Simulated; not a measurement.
# Effective band structure of BN with a B vacancy, part 2 of 4

Wanted: the spectral function A(k,E) of BN with a B vacancy along the parent's path.

DFT, PBE, plane-wave PAW, default files, scalar-relativistic.

So far, gap on the path (eV): step 2 (the host crystal) 5.22.

## Step 3: Relaxation

System of this step: B15N16. The cell holds 31 atoms: 16 N and 15 B. Its edges and angles: a = 6.077 Å, b = 6.077 Å, c = 6.585 Å, α = 116.1°, β = 63.9°, γ = 87.4°. It derives from BN. How the cell was made: vacancy; removed: B. Nearest the centre at fractional (0.958, 0.208, 0.750): N9 at 1.56 Å, N13 at 1.56 Å, N15 at 1.56 Å, N7 at 1.57 Å, B18 at 2.54 Å, B21 at 2.54 Å, B17 at 2.54 Å, B20 at 2.54 Å.

Atoms near a foreign or missing neighbour move off the ideal sites, so they are relaxed first.

input.yaml

```yaml
crystal:
  lattice:
    - [-3.804, 2.196240424, 4.199]
    - [-3.804, 2.196240424, -4.199]
    - [-2.536, -4.392480848, 4.199]
  atoms:
    - { symbol: "N", position: [0.5208333334, 0.1458333333, 0.5] }
    - { symbol: "N", position: [0.0208333334, 0.6458333334, 0.5] }
    - { symbol: "N", position: [0.8958333334, 0.2708333334, 0.25] }
    - { symbol: "N", position: [0.3958333334, 0.7708333334, 0.25], spin: 0.3 }
    - { symbol: "N", position: [0.2708333334, 0.3958333333, 0.0], spin: 0.3 }
    - { symbol: "N", position: [0.7708333333, 0.8958333333, 0.0], spin: 0.3 }
    - { symbol: "N", position: [0.1458333334, 0.0208333333, 0.75], spin: 0.3 }
    - { symbol: "N", position: [0.6458333333, 0.5208333334, 0.75], spin: 0.3 }
    - { symbol: "N", position: [0.1041666666, 0.2291666666, 0.5], spin: 0.3 }
    - { symbol: "N", position: [0.6041666666, 0.7291666667, 0.5] }
    - { symbol: "N", position: [0.4791666666, 0.3541666667, 0.25] }
    - { symbol: "N", position: [0.9791666666, 0.8541666667, 0.25], spin: 0.3 }
    - { symbol: "N", position: [0.8541666666, 0.4791666667, 0.0], spin: 0.3 }
    - { symbol: "N", position: [0.3541666666, 0.9791666667, 0.0] }
    - { symbol: "N", position: [0.7291666666, 0.1041666667, 0.75], spin: 0.3 }
    - { symbol: "N", position: [0.2291666666, 0.6041666666, 0.75], spin: 0.3 }
    - { symbol: B, position: [0.3333333334, 0.3333333333, 0.5], spin: 0.3 }
    - { symbol: B, position: [0.8333333334, 0.8333333334, 0.5], spin: 0.3 }
    - { symbol: B, position: [0.7083333333, 0.4583333334, 0.25] }
    - { symbol: B, position: [0.2083333334, 0.9583333334, 0.25], spin: 0.3 }
    - { symbol: B, position: [0.0833333334, 0.5833333333, 0.0], spin: 0.3 }
    - { symbol: B, position: [0.5833333333, 0.0833333333, 0.0], spin: 0.3 }
    - { symbol: B, position: [0.4583333334, 0.7083333334, 0.75] }
    - { symbol: B, position: [0.9166666666, 0.4166666666, 0.5], spin: 0.3 }
    - { symbol: B, position: [0.4166666666, 0.9166666667, 0.5], spin: 0.3 }
    - { symbol: B, position: [0.2916666666, 0.5416666667, 0.25] }
    - { symbol: B, position: [0.7916666667, 0.0416666667, 0.25] }
    - { symbol: B, position: [0.6666666666, 0.6666666667, 0.0], spin: 0.3 }
    - { symbol: B, position: [0.1666666666, 0.1666666667, 0.0], spin: 0.3 }
    - { symbol: B, position: [0.5416666666, 0.2916666666, 0.75], spin: 0.3 }
    - { symbol: B, position: [0.0416666666, 0.7916666666, 0.75], spin: 0.3 }
magnetization:
  spin_polarized: true
kpoints:
  mp_grid: { grid: [4, 4, 4] }
scf:
  occupations: { method: fermi_dirac, width: 0.02 }
  n_extra_bands: 22
hamiltonian:
  xc: pbe
  pseudopotentials: { kind: paw }
output:
  forces: true
relax:
  f_tol: 0.04
  max_steps: 40
```

Command:

```
$ dft run input.yaml --threads 2 --pin off --max-ram 6144MiB --backend cpu --events-out ev --progress --plain --runs-dir out
```

Numbers of over 12 decimals in the logs are rounded to 6 here.

What it wrote:

```text
Warning: the band count 85 (scf.n_extra_bands) hosts the net moment |M| = 6.3000 μB (N_el = 125) but caps the reachable moment at 2·n_bands − N_el = 45.0000 μB, below the 97 bands that the automatic rule leaves for it — a moment growing past the seed, or the majority channel's smearing tail, pins there with fewer empty majority states than that count leaves; raise or omit scf.n_extra_bands unless the cap is intended
[...]
Crystal: 31 atoms, lattice volume = 187.096 Å³
Basis set: ecut = 420 eV, 3637 PW (Γ), exchange–correlation on 90×90×90 points (8 copies of the dense FFT grid, shifted against one another)
Bands: 85, of which v1, the nominal top of the filled ones, is band 63 counted from 1 (62 counted from 0)
Symmetry: 1 space group operations
[...]
k-points: 36 of 64 (time reversal used)
[...]
Starting moments: Σ|m| = 6.3 μB on 21 of 31 sites
[...]
SCF iter   1: F=—  HF=-8520.069040 eV  |F-HF|=—  |Δ(HF+E_count)|=         —  Δρ=8.21e-2 (↑6.96e-2 ↓8.21e-2)  dr2=3.01e1  dr2_m=1.39e0  M=2.779 μB ∫|m|=2.904 μB  β_m=0.30  ethr=3.10e-3  ⟨swp⟩=6.1  Hψ=27045  notcnv=0  defer=269
[...]
spin=Collinear: Kerker preconditioning applied to the charge; magnetization (m = ρ↑ − ρ↓) channel mixes plain (no charge-response kernel on spin).
SCF iter   2: F=—  HF=-8514.923571 eV  |F-HF|=—  |Δ(HF+E_count)|=    5.15e0  Δρ=5.62e-2 (↑4.83e-2 ↓5.62e-2)  dr2=1.37e1  dr2_m=8.13e-1  M=2.994 μB ∫|m|=3.069 μB  β_m=0.30  ethr=3.10e-3  ⟨swp⟩=2.0  Hψ=11151  notcnv=0  defer=1052
[...]
spin=Collinear: Resta preconditioning applied to the charge; magnetization (m = ρ↑ − ρ↓) channel mixes plain (no charge-response kernel on spin).
SCF iter   3: F=—  HF=-8511.195638 eV  |F-HF|=—  |Δ(HF+E_count)|=    3.73e0  Δρ=2.43e-2 (↑2.26e-2 ↓2.43e-2)  dr2=1.71e0  dr2_m=3.43e-1  M=2.940 μB ∫|m|=2.988 μB  β_m=0.30  ethr=3.10e-3  ⟨swp⟩=3.0  Hψ=10575  notcnv=0  defer=1052
[...]
SCF iter   7: F=—  HF=-8511.207423 eV  |F-HF|=—  |Δ(HF+E_count)|=   2.77e-2  Δρ=4.74e-3 (↑4.64e-3 ↓4.74e-3)  dr2=7.94e-4  dr2_m=3.74e-2  M=2.998 μB ∫|m|=3.071 μB  β_m=0.30  ethr=3.05e-6  ⟨swp⟩=2.0  Hψ=11317  notcnv=0  defer=1066
[...]
spin-set hold released at iteration 7 (site moments contracting): the magnetisation degrees of freedom join the quasi-Newton model from the next iteration; the mixer history was flushed
SCF iter   8: F=—  HF=-8511.222815 eV  |F-HF|=—  |Δ(HF+E_count)|=   1.54e-2  Δρ=3.70e-3 (↑3.49e-3 ↓3.70e-3)  dr2=7.90e-4  dr2_m=2.20e-2  M=2.999 μB ∫|m|=3.083 μB  β_m=0.65  ethr=6.35e-7  ⟨swp⟩=2.3  Hψ=9769  notcnv=0  defer=1066
[...]
SCF iter  11: F=-8511.244368 eV  HF=-8511.244369 eV  |F-HF|=7.70e-7  |Δ(HF+E_count)|=   4.34e-6  Δρ=3.25e-5 (↑2.08e-5 ↓3.25e-5)  dr2=2.48e-6  dr2_m=5.87e-7  M=3.000 μB ∫|m|=3.139 μB  ethr=3.20e-8  ⟨swp⟩=3.6  Hψ=15692  notcnv=0
SCF 1 converged in 11 iterations: F = -8511.244368 eV  dr2 = 2.48e-6
[...]
relax step   1: F+E_penalty+E_count = -8511.24436833 eV  Δ(F+E_penalty+E_count) = +0.000e0 eV  max|allowed force component| = 2.703e0 eV/Å  Δτ_max = 0.0000 Å  (11 SCF iters, dr2 threshold 4.00e-5 eV, accepted)
[...]
Starting moments: Σ|m| = 6.3 μB on 21 of 31 sites; this step starts from the density that it was given
[...]
iter 1 solved again at ethr=1.23e-4 eV; its pass at ethr=3.10e-3 eV (dr2=1.54e-1 eV) is discarded
[...]
SCF iter   5: F=-8511.868671 eV  HF=-8511.868670 eV  |F-HF|=9.58e-7  |Δ(HF+E_count)|=   3.55e-5  Δρ=6.01e-5 (↑5.44e-5 ↓6.01e-5)  dr2=1.11e-5  dr2_m=3.27e-6  M=3.000 μB ∫|m|=3.178 μB  ethr=8.00e-8  ⟨swp⟩=2.0  Hψ=19842  notcnv=0
SCF 2 converged in 5 iterations: F = -8511.868671 eV  dr2 = 1.11e-5
[...]
relax step   2: F+E_penalty+E_count = -8511.86867079 eV  Δ(F+E_penalty+E_count) = -6.243e-1 eV  max|allowed force component| = 7.888e-1 eV/Å  Δτ_max = 0.0999 Å  (5 SCF iters, dr2 threshold 1.00e-4 eV, accepted)
SCF iter   1: F=—  HF=-8512.012938 eV  |F-HF|=—  |Δ(HF+E_count)|=         —  Δρ=6.51e-3 (↑4.55e-3 ↓6.51e-3)  dr2=1.05e-1  dr2_m=2.38e-2  M=2.999 μB ∫|m|=3.182 μB  β_m=0.30  ethr=3.77e-4  ⟨swp⟩=4.4  Hψ=15114  notcnv=0  defer=1090
[...]
SCF iter   5: F=-8512.018877 eV  HF=-8512.018881 eV  |F-HF|=4.67e-6  |Δ(HF+E_count)|=   4.87e-5  Δρ=4.65e-5 (↑2.99e-5 ↓4.65e-5)  dr2=7.76e-6  dr2_m=7.87e-7  M=2.999 μB ∫|m|=3.190 μB  ethr=3.11e-8  ⟨swp⟩=4.0  Hψ=17274  notcnv=0
SCF 3 converged in 5 iterations: F = -8512.018877 eV  dr2 = 7.76e-6
[...]
relax step   3: F+E_penalty+E_count = -8512.01887657 eV  Δ(F+E_penalty+E_count) = -1.502e-1 eV  max|allowed force component| = 1.146e-1 eV/Å  Δτ_max = 0.0393 Å  (5 SCF iters, dr2 threshold 3.89e-5 eV, accepted)
SCF iter   1: F=—  HF=-8512.021819 eV  |F-HF|=—  |Δ(HF+E_count)|=         —  Δρ=6.64e-4 (↑4.65e-4 ↓6.64e-4)  dr2=1.54e-3  dr2_m=1.40e-4  M=2.998 μB ∫|m|=3.189 μB  β_m=0.30  ethr=1.41e-5  ⟨swp⟩=3.1  Hψ=13232  notcnv=0  defer=1082
[...]
SCF iter   6: F=-8512.021665 eV  HF=-8512.021665 eV  |F-HF|=3.09e-9  |Δ(HF+E_count)|=   1.37e-8  Δρ=1.44e-6 (↑1.25e-6 ↓1.44e-6)  dr2=9.40e-9  dr2_m=6.85e-10  M=2.998 μB ∫|m|=3.190 μB  ethr=3.43e-11  ⟨swp⟩=1.8  Hψ=16150  notcnv=0
SCF 4 converged in 6 iterations: F = -8512.021665 eV  dr2 = 9.40e-9
relax step   4: F+E_penalty+E_count = -8512.02166489 eV  Δ(F+E_penalty+E_count) = -2.788e-3 eV  max|allowed force component| = 2.311e-2 eV/Å  Δτ_max = 0.0043 Å  (6 SCF iters, accepted)
SCF converged after 6 iterations
Magnetization: 2.9984 μB (63.9992 up, 61.0008 down)
Absolute magnetization: 3.1919 μB (∫|ρ↑−ρ↓|, with the PAW one-centre terms)
[...]
Per-site moments (μB) at R_I (Å): [(0.021107, 0.640749), (0.020180, 0.639466), (0.021578, 0.640074), (0.021579, 0.640074), (0.021107, 0.640749), (0.020180, 0.639466), (0.350199, 0.623567), (0.057189, 0.643402), (0.340736, 0.622864), (0.105342, 0.642314), (0.047831, 0.638741), (0.047831, 0.638741), (0.340736, 0.622864), (0.105343, 0.642314), (0.345837, 0.623027), (0.047003, 0.639359), (-0.00203091, 0.622864), (-0.0025 [...]
Free energy (F): -8512.021665 eV
[...]
Internal energy: -8512.021524 eV  (E = F + TS)
E sigma→0 (E₀):  -8512.021594 eV
Entropy (-TS):   -0.000141 eV (-0.005 meV/atom)
Fermi energy:    11.074597 eV
[...]
--- Forces (eV/Å), atoms counted from 1 ---
  atom   1  N      0.00567122    -0.00196489    -0.00128749
  atom   2  N     -0.00758730    -0.00623396    -0.00132272
  atom   3  N      0.00105958     0.01487864    -0.00139025
  atom   4  N     -0.01236475    -0.00835335    -0.00139708
  atom   5  N      0.00453540    -0.00392154    -0.00127802
  atom   6  N      0.00160492     0.00968126    -0.00133072
  atom   7  N     -0.00112790     0.00065942    -0.00989017
  atom   8  N      0.00492106    -0.00284256     0.00514981
  atom   9  N     -0.00525070     0.00014542     0.01053443
  atom  10  N     -0.00483025     0.00586017    -0.01324236
  atom  11  N      0.01878347     0.01368717    -0.01086335
  atom  12  N     -0.00246805    -0.02310979    -0.01086548
  atom  13  N     -0.00274047     0.00447491     0.01053243
  atom  14  N     -0.00749315     0.00124832    -0.01323780
  atom  15  N     -0.00412260     0.00238670    -0.00428383
  atom  16  N      0.01332841    -0.00769475    -0.00402841
  atom  17  B     -0.00294901    -0.01584336     0.00206127
  atom  18  B      0.01185080     0.00703870     0.00063469
  atom  19  B     -0.00566986    -0.00127713     0.00517034
  atom  20  B     -0.00174749     0.00556761     0.00516485
  atom  21  B      0.01224063     0.01048918     0.00207089
  atom  22  B     -0.00016324    -0.01379736     0.00063215
  atom  23  B     -0.01308379     0.00753875    -0.00278746
  atom  24  B      0.00045281     0.00726898    -0.00062491
  atom  25  B      0.00726693    -0.00324780     0.00590952
  atom  26  B      0.00109044     0.00451661     0.01249092
  atom  27  B     -0.00336168    -0.00320394     0.01248259
  atom  28  B     -0.00607076    -0.00402915    -0.00064205
  atom  29  B      0.00644387    -0.00466666     0.00592696
  atom  30  B     -0.00077336     0.00044646     0.00487052
  atom  31  B     -0.00745277     0.00430152    -0.00517603
  max |Σ_I F_I| component: 1.68e-5 eV/Å
--- Relaxed structure (4 steps of the walk, 4 accepted, 0 SCFs on fresh bases) ---
  F+E_penalty+E_count = -8512.02166489 eV   max|allowed force component| = 2.311e-2 eV/Å
  atoms:
    - { symbol: N, position: [0.520165, 0.146035, 0.499131] }
    - { symbol: N, position: [0.020535, 0.647515, 0.500293] }
    - { symbol: N, position: [0.894894, 0.270965, 0.249240] }
    - { symbol: N, position: [0.394135, 0.771724, 0.250759] }
    - { symbol: N, position: [0.269296, 0.396904, 0.000868602] }
    - { symbol: N, position: [0.770828, 0.897222, -0.000292774] }
    - { symbol: N, position: [0.161331, 0.00559067, 0.750000] }
    - { symbol: N, position: [0.647873, 0.518473, 0.750000] }
    - { symbol: N, position: [0.116239, 0.231706, 0.478995] }
    - { symbol: N, position: [0.604353, 0.727592, 0.500404] }
    - { symbol: N, position: [0.479864, 0.355400, 0.248587] }
    - { symbol: N, position: [0.978451, 0.856812, 0.251413] }
    - { symbol: N, position: [0.845234, 0.502711, 0.021005] }
    - { symbol: N, position: [0.354757, 0.977188, -0.000403952] }
    - { symbol: N, position: [0.709045, 0.095622, 0.750000] }
    - { symbol: N, position: [0.229627, 0.602409, 0.750000] }
    - { symbol: B, position: [0.332121, 0.332487, 0.501239] }
    - { symbol: B, position: [0.835343, 0.834995, 0.500664] }
    - { symbol: B, position: [0.710506, 0.455192, 0.246194] }
    - { symbol: B, position: [0.206701, 0.958997, 0.253806] }
    - { symbol: B, position: [0.083359, 0.581248, -0.00123887] }
    - { symbol: B, position: [0.586007, 0.084331, -0.000664294] }
    - { symbol: B, position: [0.459277, 0.705483, 0.750000] }
    - { symbol: B, position: [0.918983, 0.415378, 0.498926] }
    - { symbol: B, position: [0.414899, 0.918023, 0.500080] }
    - { symbol: B, position: [0.291327, 0.542320, 0.250032] }
    - { symbol: B, position: [0.791358, 0.042288, 0.249968] }
    - { symbol: B, position: [0.667909, 0.666452, 0.00107394] }
    - { symbol: B, position: [0.164979, 0.167944, -7.963560287109483e-5] }
    - { symbol: B, position: [0.541905, 0.289408, 0.750000] }
    - { symbol: B, position: [0.040365, 0.793250, 0.750000] }
```

It took 3.2 min on 2 threads of Arm Neoverse V1, shared host; peak memory 1 GiB; 6.3 min of CPU time.

Relaxation path:

```csv
step,energy less that of the first step (eV),largest force component (eV/Å)
1,0.0000,2.7033
2,-0.6243,0.7888
3,-0.7745,0.1146
4,-0.7773,0.0231
```

The atoms that moved most (Å):

```csv
atom,dx,dy,dz,length
N15,0.109,-0.063,-0.049,0.135
N13,-0.109,-0.060,-0.048,0.133
N9,-0.002,0.124,-0.048,0.133
N7,-0.001,0.001,0.129,0.129
B20,-0.006,-0.019,0.006,0.021
B19,0.013,0.015,0.006,0.021
N8,0.001,-0.001,0.018,0.019
B23,0.007,-0.004,0.016,0.018
```

The relaxed structure:

```
N B
1.0
    -3.80400    2.19624    4.19900
    -3.80400    2.19624   -4.19900
    -2.53600   -4.39248    4.19900
N B
16 15
Direct
  0.52016 0.14604 0.49913
  0.02054 0.64752 0.50029
  0.89489 0.27096 0.24924
  0.39413 0.77172 0.25076
  0.26930 0.39690 0.00087
  0.77083 0.89722 0.99971
  0.16133 0.00559 0.75000
  0.64787 0.51847 0.75000
  0.11624 0.23171 0.47900
  0.60435 0.72759 0.50040
  0.47986 0.35540 0.24859
  0.97845 0.85681 0.25141
  0.84523 0.50271 0.02100
  0.35476 0.97719 0.99960
  0.70905 0.09562 0.75000
  0.22963 0.60241 0.75000
  0.33212 0.33249 0.50124
  0.83534 0.83500 0.50066
  0.71051 0.45519 0.24619
  0.20670 0.95900 0.25381
  0.08336 0.58125 0.99876
  0.58601 0.08433 0.99934
  0.45928 0.70548 0.75000
  0.91898 0.41538 0.49893
  0.41490 0.91802 0.50008
  0.29133 0.54232 0.25003
  0.79136 0.04229 0.24997
  0.66791 0.66645 0.00107
  0.16498 0.16794 0.99992
  0.54191 0.28941 0.75000
  0.04037 0.79325 0.75000
```

Numbers from this step:

```yaml
free_energy: -8512.0217 eV
energy_at_zero_smearing: -8512.0216 eV
fermi_energy: 11.07 eV
gap_by_band_count: 0.1249 eV
magnetization: 2.998 μB
absolute_magnetization: 3.192 μB
symmetry_operations: 1
```

The relaxation ends 25 meV an atom lower, with a largest force component of 0.023 eV/Å.

(Continued in part 3 of 4.)

[Logs are printed without paths, hosts, clocks, repeated set-up lines and the standing remarks that a program may print on its own settings, such as how far it seeks lower states.]

[Hosts, paths, dates, database ids (printed as entryN), source tags and the programs' standing remarks are cut or masked in the printed files.]

[Maps of the electrostatic potential energy from the program leave out the sawtooth potential of an applied field or a dipole correction, so their vacuum need not be flat; work functions include it.]
